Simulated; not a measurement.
## Bands by layer and vacuum level of monolayer T-PbI2, strain +3 %

How far below the vacuum do the levels of monolayer T-PbI2, strain +3 % lie, and where along the normal do they sit? Spin–orbit coupling is left out of the bands unless a step names it.

Calculated with an electronic-structure code; DFT, PBEsol, plane-wave PAW, scalar-relativistic; PAW set soft_1.

## (1) The structure

The cell holds 3 atoms: 2 I and 1 Pb. Its edges and angles: a = 4.692 Å, b = 4.692 Å, c = 18.698 Å, α = 90.0°, β = 90.0°, γ = 120.0°. It derives from PbI2. How the cell was made: sheets cut from a layered crystal; 1 sheet; biaxial strain (%): 3. Regions: L1, 1 atom (1 I); L2, 1 atom (1 Pb); L3, 1 atom (1 I). Vacuum lies along c.

As a file:

```cif
data_structure
_symmetry_space_group_name_H-M 'P 1'
_symmetry_Int_Tables_number 1
_cell_length_a 4.6917
_cell_length_b 4.6916
_cell_length_c 18.6978
_cell_angle_alpha 90.000
_cell_angle_beta 90.000
_cell_angle_gamma 120.000
_cell_volume 356.43
loop_
_atom_site_label
_atom_site_type_symbol
_atom_site_fract_x
_atom_site_fract_y
_atom_site_fract_z
_atom_site_occupancy
I1 I 0.33333 0.66667 0.59888 1
Pb2 Pb 0.00000 0.00000 0.50000 1
I3 I 0.66667 0.33333 0.40112 1
```

## (2) Relaxing the atoms

Levels and vacuum steps follow bond lengths, so the atoms are relaxed first. A dispersion term is on.

The input, input.yaml:

```yaml
crystal:
  lattice:
    - [4.69165, 0.0, 0.0]
    - [-2.345825, 4.0630880854, 0.0]
    - [0.0, 0.0, 18.69781]
  atoms:
    - { symbol: I, position: [0.333333333, 0.666666667, 0.598883506] }
    - { symbol: Pb, position: [0.0, 0.0, 0.5] }
    - { symbol: I, position: [0.666666667, 0.333333333, 0.401116494] }
kpoints:
  mp_grid: { grid: [6, 6, 1] }
scf:
  occupations: { method: fermi_dirac, width: 0.02 }
  n_extra_bands: 8
hamiltonian:
  xc: pbesol
  pseudopotentials: { kind: paw, paw: { folder: soft_1 }, xc_functional: pbe }
  dispersion: d3bj
output:
  forces: true
  write_potential: true
  volumetric_format: []
relax:
  f_tol: 0.03
  max_steps: 45
```

Command:

```console
> dft run input.yaml --threads 4 --pin off --max-ram 11264MiB --backend cpu --events-out ev --progress --plain --runs-dir out
```

Numbers of over 12 decimals in the logs are rounded to 6 here.

Output:

```text
scf.n_extra_bands = 8 over 24 filled bands (N_el = 48.0): the run solves 32 bands
Engine: dft, x86_64-unknown-linux-gnu
Pseudopotentials: kind: paw
Pseudopotential: I, paw, valence charge 17, recommended cutoff 420 eV (normal), soft_1/I.paw
Pseudopotential: Pb, paw, valence charge 14, recommended cutoff 420 eV (normal), soft_1/Pb.paw
Functional definition: PBEsol
  exchange = pbesol_x
  correlation = pbesol_c
Crystal: 3 atoms, lattice volume = 356.429 Å³
Basis set: ecut = 420 eV, 6957 PW (Γ), exchange–correlation on 64×64×250 points (8 copies of the dense FFT grid, shifted against one another)
Bands: 32, of which v1, the nominal top of the filled ones, is band 24 counted from 1 (23 counted from 0)
Symmetry: 12 space group operations
Space group: P-3m1 (ITA 164), of the structure as read, at distance tolerance 7.1e-5 Å
k-points: 7 of 36
Non-local potential: I, projectors of the file, l = 0: 2, l = 1: 2, l = 2: 2, l = 3: 1
Non-local potential: Pb, projectors of the file, l = 0: 2, l = 1: 2, l = 2: 2, l = 3: 1
PAW form: soft (Blöchl's): semilocal exchange-correlation on the pseudo side does not see the compensation charge
PAW frozen core: I, regenerated for the run's functional, and the local potential with it (the file was generated under x = pbe(κ = 0.804, μ = 0.219515), c = pbe(β = 0.066725))
PAW frozen core: Pb, regenerated for the run's functional, and the local potential with it (the file was generated under x = pbe(κ = 0.804, μ = 0.219515), c = pbe(β = 0.066725))
PAW one-centre angular grid: I, 590 points (default); XC on 64 Gauss nodes
PAW one-centre angular grid: Pb, 590 points (default); XC on 64 Gauss nodes
Initial density: superposition of atomic densities (neutral atoms: chi_scale 0, normalization atom)
Initial wavefunctions: pseudopotential atomic-orbital guess
Functional: x = pbesol(κ = 0.804, μ = 0.123457), c = pbesol(β = 0.046)
iter 1 solved again at ethr=1.75e-3 eV; its pass at ethr=3.10e-3 eV (dr2=8.42e-1 eV) is discarded
SCF iter   1: F=—  HF=-26624.477349 eV  |F-HF|=—  |Δ(HF+E_count)|=         —  Δρ=8.76e-3  dr2=8.21e-1  ethr=1.75e-3  ⟨swp⟩=1.4  Hψ=1697  notcnv=0
preconditioner: auto → Resta (q_TF=auto, 1.953 Å⁻¹)  ε∞=1.6  [insulator: Δε(μ)=2.819 eV  Ē_g=13.935 eV  σ=0.020 eV  W_gap=1.00  n_scr=52 (ndim 8)  ℏωp=10.4 eV  f_vac=0.623  D(μ)=0.00/eV (n_scr^D=0)  ε∞_Penn≈1.6  vacuum switching on, ρ_ref=1.4e-2 e/Å³]
SCF iter   2: F=—  HF=-26624.269048 eV  |F-HF|=—  |Δ(HF+E_count)|=   2.08e-1  Δρ=3.66e-3  dr2=8.21e-2  ethr=1.71e-3  ⟨swp⟩=3.9  Hψ=396  notcnv=0
SCF iter   3: F=—  HF=-26624.255770 eV  |F-HF|=—  |Δ(HF+E_count)|=   1.33e-2  Δρ=1.95e-3  dr2=1.53e-2  ethr=1.71e-4  ⟨swp⟩=4.0  Hψ=502  notcnv=0  defer=19
SCF iter   4: F=—  HF=-26624.255214 eV  |F-HF|=—  |Δ(HF+E_count)|=   5.56e-4  Δρ=6.07e-4  dr2=9.39e-4  ethr=3.18e-5  ⟨swp⟩=3.4  Hψ=345  notcnv=0  defer=19
SCF iter   5: F=—  HF=-26624.255538 eV  |F-HF|=—  |Δ(HF+E_count)|=   3.24e-4  Δρ=1.32e-4  dr2=3.32e-5  ethr=1.96e-6  ⟨swp⟩=2.0  Hψ=256  notcnv=0  defer=19
SCF iter   6: F=-26624.255564 eV  HF=-26624.255564 eV  |F-HF|=9.77e-8  |Δ(HF+E_count)|=   2.62e-5  Δρ=1.68e-5  dr2=1.06e-6  ethr=4.69e-8  ⟨swp⟩=12.0  Hψ=1917  notcnv=0
SCF 1 converged in 6 iterations: F = -26624.255564 eV  dr2 = 1.06e-6
  greatest PAW one-centre occupation: 0.999 electrons in one spin orbital (limit 2), on the I atom at site 2 (counted from 0), in its partial waves of l = 2
relax step   1: F+E_penalty+E_count = -26624.25556387 eV  Δ(F+E_penalty+E_count) = +0.000e0 eV  max|allowed force component| = 2.839e-1 eV/Å  Δτ_max = 0.0000 Å  (6 SCF iters, dr2 threshold 2.25e-5 eV, accepted)
Initial density: handed on by an earlier stage of this run
Initial wavefunctions: those handed on with the density
iter 1 solved again at ethr=2.37e-5 eV; its pass at ethr=3.10e-3 eV (dr2=1.14e-2 eV) is discarded
SCF iter   1: F=—  HF=-26624.284683 eV  |F-HF|=—  |Δ(HF+E_count)|=         —  Δρ=1.26e-3  dr2=1.41e-2  ethr=2.37e-5  ⟨swp⟩=2.4  Hψ=983  notcnv=0  defer=20
preconditioner: auto → Resta (q_TF=auto, 1.953 Å⁻¹)  ε∞=1.5  [insulator: Δε(μ)=2.262 eV  Ē_g=14.242 eV  σ=0.020 eV  W_gap=1.00  n_scr=52 (ndim 8)  ℏωp=10.4 eV  f_vac=0.638  D(μ)=0.00/eV (n_scr^D=0)  ε∞_Penn≈1.5  vacuum switching on, ρ_ref=1.5e-2 e/Å³]
SCF iter   2: F=—  HF=-26624.281535 eV  |F-HF|=—  |Δ(HF+E_count)|=   3.15e-3  Δρ=5.49e-4  dr2=1.77e-3  ethr=2.37e-5  ⟨swp⟩=3.7  Hψ=348  notcnv=0  defer=20
SCF iter   3: F=—  HF=-26624.281179 eV  |F-HF|=—  |Δ(HF+E_count)|=   3.56e-4  Δρ=3.05e-4  dr2=2.51e-4  ethr=3.69e-6  ⟨swp⟩=2.3  Hψ=309  notcnv=0  defer=20
SCF iter   4: F=—  HF=-26624.281157 eV  |F-HF|=—  |Δ(HF+E_count)|=   2.20e-5  Δρ=6.23e-5  dr2=1.20e-5  ethr=5.23e-7  ⟨swp⟩=2.1  Hψ=253  notcnv=0  defer=20
SCF iter   5: F=-26624.281159 eV  HF=-26624.281159 eV  |F-HF|=1.79e-7  |Δ(HF+E_count)|=   1.89e-6  Δρ=1.03e-5  dr2=3.76e-7  ethr=1.05e-8  ⟨swp⟩=12.0  Hψ=1910  notcnv=0
SCF 2 converged in 5 iterations: F = -26624.281159 eV  dr2 = 3.76e-7
relax step   2: F+E_penalty+E_count = -26624.28115911 eV  Δ(F+E_penalty+E_count) = -2.560e-2 eV  max|allowed force component| = 2.770e-2 eV/Å  Δτ_max = 0.0981 Å  (5 SCF iters, dr2 threshold 5.04e-6 eV, accepted)
iter 1 solved again at ethr=7.83e-10 eV; its pass at ethr=3.10e-3 eV (dr2=3.76e-7 eV) is discarded
SCF iter   1: F=—  HF=-26624.281165 eV  |F-HF|=—  |Δ(HF+E_count)|=         —  Δρ=1.03e-5  dr2=3.76e-7  ethr=7.83e-10  ⟨swp⟩=1.1  Hψ=619  notcnv=0  defer=19
preconditioner: auto → Resta (q_TF=auto, 1.953 Å⁻¹)  ε∞=1.5  [insulator: Δε(μ)=2.297 eV  Ē_g=14.205 eV  σ=0.020 eV  W_gap=1.00  n_scr=52 (ndim 8)  ℏωp=10.4 eV  f_vac=0.638  D(μ)=0.00/eV (n_scr^D=0)  ε∞_Penn≈1.5  vacuum switching on, ρ_ref=1.5e-2 e/Å³]
SCF iter   2: F=—  HF=-26624.281159 eV  |F-HF|=—  |Δ(HF+E_count)|=   5.80e-6  Δρ=5.56e-6  dr2=1.06e-7  ethr=7.83e-10  ⟨swp⟩=2.3  Hψ=304  notcnv=0  defer=19
SCF iter   3: F=-26624.281159 eV  HF=-26624.281159 eV  |F-HF|=1.96e-9  |Δ(HF+E_count)|=   9.49e-8  Δρ=1.27e-6  dr2=9.41e-9  ethr=2.08e-10  ⟨swp⟩=9.0  Hψ=1305  notcnv=0
SCF 3 converged in 3 iterations: F = -26624.281159 eV  dr2 = 9.41e-9
relax step   3: F+E_penalty+E_count = -26624.28115917 eV  Δ(F+E_penalty+E_count) = -5.247e-8 eV  max|allowed force component| = 2.765e-2 eV/Å  Δτ_max = 0.0000 Å  (3 SCF iters, accepted)
NSCF: frozen V_eff on 7 k-points
the band table was solved once a step of the walk had ended and its energy, with any forces and stress, was formed, with the checks that follow a solve (1584 applications of the Hamiltonian). They found nothing against the state; the energy, forces and stress were not computed again (output.eigenvalues in the input reference)
WARN: The output density's exchange-correlation potential varies sharply where the density is thin. Do not read a vacuum level from v_tot or v_xc, or from such a field of the output density. On a cell that repeats whose density bears no net charge and no dipole along the vacuum's axis use v_es (v_loc + v_h of the components); under efield.dipole_correction with no amplitude use v_es + v_field, which holds any externa [...]
SCF converged after 3 iterations
Free energy (F): -26624.281159 eV
Harris-Foulkes:  -26624.281159 eV  (|F-HF|=1.96e-9)
Internal energy: -26624.281159 eV  (E = F + TS)
E sigma→0 (E₀):  -26624.281159 eV
Fermi energy:    -1.311927 eV
--- Per-component energies (eV) ---
  E_band       = -1219.616232
  E_kinetic    = 609.493167
  E_local      = -22885.472489  (includes V_loc(G=0)·N_el)
  E_nonlocal   = 542.024888
  E_hartree    = 10898.214768
  E_xc         = -418.654586
  E_vxc        = -359.589325  (∫ρ·V_xc dr)
  E_paw        = -19647.016335  (= ΣΔE_a)
  E_vpaw       = -922.491854  (= ΣTr[D̂ρ^β])
  E_aug_tail   = -0.004994  (compensation charges beyond the density's cutoff)
  E_ewald      = 4276.815231
  E_disp       = -0.567251  (pairwise vdW)
  E_core_change = 0.886442  (= ΣΔE_core)
  E_smearing   = -0.000000  (= −TS)
  E_closure    = -0.000000  (closes the sum)
  Σ components = -26624.281159   (vs F -26624.281159, Δ=0.00e0)
--- Forces (eV/Å), atoms counted from 1 ---
  atom   1  I      0.00000000    -0.00000000     0.02764814
  atom   2  Pb     0.00000000     0.00000000     0.00000000
  atom   3  I      0.00000000     0.00000000    -0.02764814
  max |Σ_I F_I| component: 1.39e-17 eV/Å
--- Band table (eV; the first three rows and the last of 7) ---
  k-point 0: bands = [... 20 lower, -3.2432, -3.1284, -3.1284, -2.9311, -0.1755, 0.9070, 0.9070, 3.2967, ... 4 higher]
  k-point 1: bands = [... 20 lower, -3.5714, -3.2130, -3.0486, -2.5475, 0.3694, 1.0801, 1.1971, 3.7024, ... 4 higher]
  k-point 2: bands = [... 20 lower, -3.9769, -3.1592, -3.0829, -2.7432, 0.7098, 1.6483, 1.9711, 3.5810, ... 4 higher]
  k-point 6: bands = [... 20 lower, -4.5391, -3.2092, -3.2092, -2.4720, 1.7752, 1.7752, 2.0872, 4.5250, ... 4 higher]
--- Relaxed structure (3 steps of the walk, 3 accepted, 0 SCFs on fresh bases) ---
  F+E_penalty+E_count = -26624.28115917 eV   max|allowed force component| = 2.765e-2 eV/Å
  atoms:
    - { symbol: I, position: [0.333333, 0.666667, 0.593637] }
    - { symbol: Pb, position: [0, 0, 0.500000] }
    - { symbol: I, position: [0.666667, 0.333333, 0.406363] }
```

Elapsed: 4 s, on 4 threads of Intel Xeon at 2.60GHz (Ice Lake), shared host; peak memory 0.69 GiB; 11 s of CPU time.

The steps of the relaxation:

```csv
step,energy less that of the first step (eV),largest force component (eV/Å)
1,0.0000,0.2839
2,-0.0256,0.0277
3,-0.0256,0.0276
```

The run keeps the 12 symmetry operations that it works with, so distortions that break them were not tested.

The atoms that moved most (Å):

```csv
atom,dx,dy,dz,length
I1,0.000,0.000,-0.098,0.098
I3,0.000,0.000,0.098,0.098
```

Final coordinates:

```cif
data_structure
_symmetry_space_group_name_H-M 'P 1'
_symmetry_Int_Tables_number 1
_cell_length_a 4.6916
_cell_length_b 4.6916
_cell_length_c 18.6978
_cell_angle_alpha 90.000
_cell_angle_beta 90.000
_cell_angle_gamma 120.000
_cell_volume 356.43
loop_
_atom_site_label
_atom_site_type_symbol
_atom_site_fract_x
_atom_site_fract_y
_atom_site_fract_z
_atom_site_occupancy
I1 I 0.33333 0.66667 0.59364 1
Pb2 Pb 0.00000 0.00000 0.50000 1
I3 I 0.66667 0.33333 0.40636 1
```

Numbers from this step:

- free energy: -26624.2812 eV
- Fermi energy: -1.312 eV
- symmetry operations: 12
- gap on the k-mesh: 2.297 eV
- ionisation potential, upper face: 6.444 eV
- upper vacuum level less the lowest empty level (Kohn–Sham affinity): 4.147 eV
- ionisation potential, lower face: 6.444 eV

The relaxation ends 8.5 meV an atom lower, with a largest force component of 0.028 eV/Å.

(Part 1 of 2 ends here.)

[Logs are printed without paths, hosts, clocks, repeated set-up lines and the standing remarks that a program may print on its own settings, such as how far it seeks lower states.]

[Hosts, paths, dates, database ids (printed as entryN), source tags and the programs' standing remarks are cut or masked in the printed files.]

[Maps of the electrostatic potential energy from the program leave out the sawtooth potential of an applied field or a dipole correction, so their vacuum need not be flat; work functions include it.]
